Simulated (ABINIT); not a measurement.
**MgF2 (Sellaite): changed settings of a GW run in ABINIT**

What do changed inputs do to GW on MgF2 (Sellaite)?

Main program and level: ABINIT 10.8.3; PBE and many-body steps on it, plane waves.

## 1. The structure

Symmetry: P4_2/mnm, No. 136, tetragonal system. The conventional cell has a = 4.625 Å, b = 4.625 Å, c = 3.052 Å, α = 90.00°, β = 90.00°, γ = 90.00°. Nearest to Mg lie 6 F at 1.98 to 2.00 Å. F has 3 Mg at 1.98 to 2.00 Å nearest. Farther neighbours and most contacts between anions are not listed.

Coordinates:

```cif
data_structure
_symmetry_space_group_name_H-M 'P4_2/mnm'
_symmetry_Int_Tables_number 136
_cell_length_a 4.6250
_cell_length_b 4.6250
_cell_length_c 3.0520
_cell_angle_alpha 90.000
_cell_angle_beta 90.000
_cell_angle_gamma 90.000
_cell_volume 65.28
loop_
_atom_site_label
_atom_site_type_symbol
_atom_site_symmetry_multiplicity
_atom_site_Wyckoff_symbol
_atom_site_fract_x
_atom_site_fract_y
_atom_site_fract_z
_atom_site_occupancy
Mg1 Mg 2 a 0.00000 0.00000 0.00000 1
F1 F 4 f 0.30300 0.30300 0.00000 1
```

The cell and positions come from the Crystallography Open Database and are kept as given unless a step says otherwise.

## 2. Screening, 4×4×4 mesh, 92 bands, screening to 122.5 eV

This step: ABINIT 10.8.3; RPA screening on PBE, plane waves, norm-conserving pseudopotentials.

The RPA dielectric matrix is built and inverted for each q.

run.abi

```
acell 3*1.0 Angstrom
rprim 
  4.625000000000 0.000000000000 0.000000000000
  0.000000000000 4.625000000000 0.000000000000
  0.000000000000 0.000000000000 3.052000000000
ntypat 2
znucl 12 9
natom 6
typat 1 1 2 2 2 2
xred 
  0.000000000000 0.000000000000 0.000000000000
  0.500000000000 0.500000000000 0.500000000000
  0.303000000000 0.303000000000 0.000000000000
  0.197000000000 0.803000000000 0.500000000000
  0.697000000000 0.697000000000 0.000000000000
  0.803000000000 0.197000000000 0.500000000000
pp_dirpath "pseudos"
pseudos "Mg.upf, F.upf"
ecut 38
ngkpt 4 4 4
nshiftk 1
shiftk 0 0 0
kptopt 1
chksymbreak 0
istwfk *1
occopt 1
irdwfk 1
optdriver 3
nband 92
ecuteps 4.5
inclvkb 2
awtr 1
symchi 1
indata_prefix "in"
outdata_prefix "out"
tmpdata_prefix "tmp"
```

On the command line:

```sh
$ OMP_NUM_THREADS=1 mpirun -n 8 abinit run.abi > log
```

Output:

```text
.Version 10.8.3 of ABINIT. v10.8.2 released Aug 2026.

 Symmetries : space group P4_2/m n m (#136); Bravais tP (primitive tetrag.)
[... echo of the input left out ...]
== DATASET  1 ==================================================================
-   mpi_nproc: 8, omp_nthreads: 1 (-1 if OMP is not activated)

--- !DatasetInfo
iteration_state: {dtset: 1, }
dimensions: {natom: 6, nkpt: 18, mband: 92, nsppol: 1, nspinor: 1, nspden: 1, mpw: 4960, }
cutoff_energies: {ecut:  38.0, pawecutdg:  -1.0, }
electrons: {nelect:   4.80000000E+01, charge:   0.00000000E+00, occopt:   1.00000000E+00, tsmear:   1.00000000E-02, }

 SCREENING: Calculation of the susceptibility and dielectric matrices

 Based on a program developped by R.W. Godby, V. Olevano, G. Onida, and L. Reining.
 Incorporated in ABINIT by V. Olevano, G.-M. Rignanese, and M. Torrent.
.Using double precision arithmetic ; gwpc =  8

[... cell and pseudopotentials left out ...]
--------------------------------------------------------------------------------

 ==== K-mesh for the wavefunctions ====
 Number of points in the irreducible wedge :    18
[... list of points left out ...]
 Together with 16 symmetry operations and time-reversal symmetry
 yields    64 points in the full Brillouin Zone.

 ==== Q-mesh for the screening function ====
 Number of points in the irreducible wedge :    18
[... list of points left out ...]
 Together with 16 symmetry operations and time-reversal symmetry
 yields    64 points in the full Brillouin Zone.

 setmesh: FFT mesh size selected  =    36x   36x   24
          total number of points  =        31104

 vcoul_init : cutoff-mode = AUXILIARY_FUNCTION
 q-points for optical limit:   1
     1)      0.000010    0.000020    0.000030

- screening: taking advantage of time-reversal symmetry
- Maximum band index for partially occupied states nbvw = 24
- Remaining bands to be divided among processors   nbcw = 68
- Number of bands treated by each node ~8

 Number of electrons calculated from density =   48.0000; Expected =   48.0000
 average of density, n =  0.108952
 r_s =    1.2988
 omega_plasma =   31.8401 [eV]

 calculating chi0 at frequencies [eV] :
  1    0.000000E+00    0.000000E+00
  2    0.000000E+00    3.184006E+01

--------------------------------------------------------------------------------
  q-point number  1        q = ( 0.000000, 0.000000, 0.000000) [r.l.u.]
--------------------------------------------------------------------------------
[... chi0 elements left out ...]
 For q-point:  0.000010 0.000020 0.000030
  dielectric constant =   1.9379
  dielectric constant without local fields =   2.0272

  Average fulfillment of the sum rule on Im[epsilon] for q-point    1 :     38.12  [%]
[... wings left out ...]
  q-point number  2        q = ( 0.250000, 0.000000, 0.000000) [r.l.u.]
--------------------------------------------------------------------------------
[... chi0 elements left out ...]
  Average fulfillment of the sum rule on Im[epsilon] for q-point    2 :     49.66  [%]

 [... 16 further q-points ...]
```

The job ended after 1.8 min (8 MPI ranks of AMD EPYC 7R43, shared host; peak memory 3.3 GiB).

Numbers from this step:

```yaml
eps_infinity_with_local_fields_on_this_mesh_along_the_program_s_q_direction: 1.938
the_same_without_local_fields: 2.027
plasma_frequency: 31.84 eV
plane_waves_in_the_screening_matrix: 197
```

Local fields lower ε∞ by 4 %. On a Γ-centred mesh this coarse the value itself is usually too large, while a short band sum pulls it down.

## 3. Base

The self-energy is evaluated for the states that the input lists, and the levels follow from it, in one-shot runs by the linearised quasiparticle equation.

This step: G0W0 on PBE, plane waves, norm-conserving pseudopotentials.

run.abi: that of step 2 with these lines changed.

```diff
@@ -27,8 +27,15 @@
 irdwfk 1
-optdriver 3
+optdriver 4
 nband 92
+gwcalctyp 0
+ecutsigx 38
+symsigma 1
+nkptgw 1
+kptgw 
+  0.0000000000 0.0000000000 0.0000000000
+bdgw 
+  22 27
 ecuteps 4.5
-inclvkb 2
-awtr 1
-symchi 1
+irdscr 1
+ppmodel 1
 indata_prefix "in"
```

Output:

```text
.Version 10.8.3 of ABINIT. v10.8.2 released Aug 2026.

 Symmetries : space group P4_2/m n m (#136); Bravais tP (primitive tetrag.)
[... echo of the input left out ...]
== DATASET  1 ==================================================================
-   mpi_nproc: 8, omp_nthreads: 1 (-1 if OMP is not activated)

--- !DatasetInfo
iteration_state: {dtset: 1, }
dimensions: {natom: 6, nkpt: 18, mband: 92, nsppol: 1, nspinor: 1, nspden: 1, mpw: 4960, }
cutoff_energies: {ecut:  38.0, pawecutdg:  -1.0, }
electrons: {nelect:   4.80000000E+01, charge:   0.00000000E+00, occopt:   1.00000000E+00, tsmear:   1.00000000E-02, }

 SIGMA: Calculation of the GW corrections

 Based on a program developped by R.W. Godby, V. Olevano, G. Onida, and L. Reining.
 Incorporated in ABINIT by V. Olevano, G.-M. Rignanese, and M. Torrent.
.Using double precision arithmetic ; gwpc =  8

[... cell and pseudopotentials left out ...]
--------------------------------------------------------------------------------

 ==== K-mesh for the wavefunctions ====
 Number of points in the irreducible wedge :    18
[... list of points left out ...]
 Together with 16 symmetry operations and time-reversal symmetry
 yields    64 points in the full Brillouin Zone.

 ==== Q-mesh for screening function ====
 Number of points in the irreducible wedge :    18
[... list of points left out ...]
 Together with 16 symmetry operations and time-reversal symmetry
 yields    64 points in the full Brillouin Zone.

 vcoul_init : cutoff-mode = AUXILIARY_FUNCTION
 q-points for optical limit:   1
     1)      0.000010    0.000020    0.000030
 setmesh: FFT mesh size selected  =    50x   50x   36
          total number of points  =        90000

 Number of electrons calculated from density =   48.0000; Expected =   48.0000
 average of density, n =  0.108952
 r_s =    1.2988
 omega_plasma =   31.8401 [eV]

 === KS Band Gaps ===
  >>>> For spin  1
   Minimum direct gap =   7.1515 [eV], located at k-point      :   0.0000  0.0000  0.0000
   Fundamental gap    =   7.1515 [eV], Top of valence bands at :   0.0000  0.0000  0.0000
                                       Bottom of conduction at :   0.0000  0.0000  0.0000
 SIGMA fundamental parameters:
 PLASMON POLE MODEL  1
 number of plane-waves for SigmaX                 4905
 number of plane-waves for SigmaC and W            197
 number of plane-waves for wavefunctions          4905
 number of bands                                    92
 number of independent spin polarizations            1
 number of spinorial components                      1
 number of k-points in IBZ                          18
 number of q-points in IBZ                          18
 number of symmetry operations                      16
 number of k-points in BZ                           64
 number of q-points in BZ                           64
 number of frequencies for dSigma/dE                 9
 frequency step for dSigma/dE [eV]                0.25
 number of omega for Sigma on real axis              0
 max omega for Sigma on real axis  [eV]           0.00
 zcut for avoiding poles [eV]                     0.10

 EPSILON^-1 parameters (SCR file):
 dimension of the eps^-1 matrix on file            197
 dimension of the eps^-1 matrix used               197
 number of plane-waves for wavefunctions          4905
 number of bands                                    92
 number of q-points in IBZ                          18
 number of frequencies                               2
 number of real frequencies                          1
 number of imag frequencies                          1

 matrix elements of self-energy operator (all in [eV])

 Perturbative Calculation

--- !SelfEnergy_ee
iteration_state: {dtset: 1, }
kpoint     : [   0.000,    0.000,    0.000, ]
spin       : 1
KS_gap     :    7.151
QP_gap     :   11.162
Delta_QP_KS:    4.011
data: !SigmaeeData |
     Band     E0 <VxcDFT>   SigX SigC(E0)      Z dSigC/dE  Sig(E)    E-E0       E
       22  -0.260 -23.179 -30.856   4.844   0.837  -0.195 -25.550  -2.370  -2.630
       23  -0.260 -23.179 -30.856   4.844   0.837  -0.195 -25.550  -2.370  -2.630
       24   0.068 -23.230 -31.033   4.945   0.835  -0.197 -25.617  -2.387  -2.319
       25   7.219 -11.043  -6.580  -2.662   0.901  -0.109  -9.420   1.624   8.843
       26  12.373 -10.209  -5.029  -2.939   0.900  -0.111  -8.192   2.017  14.390
       27  12.373 -10.209  -5.029  -2.939   0.900  -0.111  -8.192   2.017  14.390

== END DATASET(S) ==============================================================
================================================================================

 -outvars: echo values of variables after computation  --------
           etotal      0.0000000000E+00
            nband          92
             nkpt          18
          spgroup         136
 [... the other variables as echoed above ...]

 Calculation completed.
```

The job ended after 13 s (8 MPI ranks; peak memory 2 GiB; 1.7 min of CPU time).

Numbers from this step:

```
G0W0 gap on the points computed              : 11.16 eV
starting gap on the mesh                     : 7.152 eV
k of the valence top                         : 0, 0, 0
k of the conduction bottom                   : 0, 0, 0
Z at the valence top                         : 0.835
Z at the conduction bottom                   : 0.901
least direct G0W0 gap on the computed points : 11.16 eV
```

The gap on the mesh goes from 7.15 eV to 11.16 eV, a correction of +4.01 eV.

## 4. Coulomb singularity

run.abi: that of step 3 with these lines changed.

```diff
@@ -40,2 +40,3 @@
 ppmodel 1
+gw_icutcoul 0
 indata_prefix "in"
```

Output:

```text
.Version 10.8.3 of ABINIT. v10.8.2 released Aug 2026.

 Symmetries : space group P4_2/m n m (#136); Bravais tP (primitive tetrag.)
[... echo of the input left out ...]
== DATASET  1 ==================================================================
-   mpi_nproc: 8, omp_nthreads: 1 (-1 if OMP is not activated)

--- !DatasetInfo
iteration_state: {dtset: 1, }
dimensions: {natom: 6, nkpt: 18, mband: 92, nsppol: 1, nspinor: 1, nspden: 1, mpw: 4960, }
cutoff_energies: {ecut:  38.0, pawecutdg:  -1.0, }
electrons: {nelect:   4.80000000E+01, charge:   0.00000000E+00, occopt:   1.00000000E+00, tsmear:   1.00000000E-02, }

 SIGMA: Calculation of the GW corrections

 Based on a program developped by R.W. Godby, V. Olevano, G. Onida, and L. Reining.
 Incorporated in ABINIT by V. Olevano, G.-M. Rignanese, and M. Torrent.
.Using double precision arithmetic ; gwpc =  8

[... cell and pseudopotentials left out ...]
--------------------------------------------------------------------------------

 ==== K-mesh for the wavefunctions ====
 Number of points in the irreducible wedge :    18
[... list of points left out ...]
 Together with 16 symmetry operations and time-reversal symmetry
 yields    64 points in the full Brillouin Zone.

 ==== Q-mesh for screening function ====
 Number of points in the irreducible wedge :    18
[... list of points left out ...]
 Together with 16 symmetry operations and time-reversal symmetry
 yields    64 points in the full Brillouin Zone.

 === Spherical cutoff ===

  Cutoff radius .........    18.8813 [Bohr]
  Volume of the sphere ..   28195.81 [Bohr^3]
 q-points for optical limit:   1
     1)      0.000010    0.000020    0.000030
 setmesh: FFT mesh size selected  =    50x   50x   36
          total number of points  =        90000

[...]
number of k-points in BZ                           64
 number of q-points in BZ                           64
 number of frequencies for dSigma/dE                 9
 frequency step for dSigma/dE [eV]                0.25
 number of omega for Sigma on real axis              0
 max omega for Sigma on real axis  [eV]           0.00
 zcut for avoiding poles [eV]                     0.10

 EPSILON^-1 parameters (SCR file):
 dimension of the eps^-1 matrix on file            197
 dimension of the eps^-1 matrix used               197
 number of plane-waves for wavefunctions          4905
 number of bands                                    92
 number of q-points in IBZ                          18
 number of frequencies                               2
 number of real frequencies                          1
 number of imag frequencies                          1

 matrix elements of self-energy operator (all in [eV])

 Perturbative Calculation

--- !SelfEnergy_ee
iteration_state: {dtset: 1, }
kpoint     : [   0.000,    0.000,    0.000, ]
spin       : 1
KS_gap     :    7.151
QP_gap     :   11.462
Delta_QP_KS:    4.310
data: !SigmaeeData |
     Band     E0 <VxcDFT>   SigX SigC(E0)      Z dSigC/dE  Sig(E)    E-E0       E
       22  -0.260 -23.179 -30.958   4.548   0.846  -0.182 -25.912  -2.733  -2.993
       23  -0.260 -23.179 -30.958   4.548   0.846  -0.182 -25.912  -2.733  -2.993
       24   0.068 -23.230 -31.135   4.636   0.844  -0.184 -25.991  -2.761  -2.694
       25   7.219 -11.043  -6.525  -2.799   0.901  -0.110  -9.494   1.549   8.768
       26  12.373 -10.209  -4.980  -3.052   0.899  -0.112  -8.252   1.957  14.330
       27  12.373 -10.209  -4.980  -3.052   0.899  -0.112  -8.252   1.957  14.330

== END DATASET(S) ==============================================================
================================================================================

 -outvars: echo values of variables after computation  --------
           etotal      0.0000000000E+00
            nband          92
             nkpt          18
          spgroup         136
 [... the other variables as echoed above ...]

 Calculation completed.
```

Run time: 12 s. Hardware: 8 MPI ranks; peak memory 1.8 GiB; 94 s of CPU time.

This step gave:

```
G0W0 gap on the points computed              : 11.46 eV
starting gap on the mesh                     : 7.152 eV
k of the valence top                         : 0, 0, 0
k of the conduction bottom                   : 0, 0, 0
Z at the valence top                         : 0.844
Z at the conduction bottom                   : 0.901
least direct G0W0 gap on the computed points : 11.46 eV
```

Against G0W0 in ABINIT (4×4×4 mesh, 92 bands, screening to 122.5 eV, Godby-Needs plasmon pole), the gap moves by +0.300 eV.

## 5. Side by side

Times are wall times on 8 MPI ranks of AMD EPYC 7R43, shared host, good to a factor of about two. A run's time includes the screening step that it read.

| run | mesh | bands | screening cutoff (eV) | DFT gap (eV) | gap on the mesh (eV) | direct (eV) | ε∞ used | time |
| --- | --- | --- | --- | --- | --- | --- | --- | --- |
| base | 4×4×4 | 92 | 122.5 | 7.152 | 11.162 | 11.162 | 1.94 | 2 min |
| Coulomb singularity | 4×4×4 | 92 | 122.5 | 7.152 | 11.462 | 11.462 | 1.94 | 2 min |

## 6. Summary of results

- base: 11.162 eV
- Coulomb singularity: 11.462 eV
- known limits: not at the basis limit; coarse k mesh

**Reading.** Coulomb singularity: +0.300 eV against base (keys changed: gw_icutcoul). Bands and cutoff are finite, so the gap is not at the basis limit. The miss can reach some tenths of an eV and take either sign; the mesh is an error of its own. In the G0W0 runs levels were corrected at 1 k point alone, so a gap called «on the mesh» is the least over those, and an edge elsewhere would be missed. The 4×4×4 mesh is coarse for this cell, which bears on the long-range parts of exchange and screening.

[Paths, hosts, dates, memory and timing lines, banners, echoed tables and standing remarks are left out of the program output.]

[Logs are printed without paths, hosts, clocks, repeated set-up lines and the standing remarks that a program may print on its own settings, such as how far it seeks lower states.]

[Runs of the session that timed out or met a known fault of the program may be left out.]

[Hosts, paths, dates, database ids (printed as entryN), source tags and the programs' standing remarks are cut or masked in the printed files.]

[G0W0 gaps are taken among the corrected bands and points alone; a level outside them can change the order at an edge.]

[Where the unnamed code stands beside ABINIT at settings called matched, ABINIT's density can come from a denser mesh and the files from another edition; pairs whose starting gaps differed by over 0.03 eV were left out, so agreement reads better than it is.]
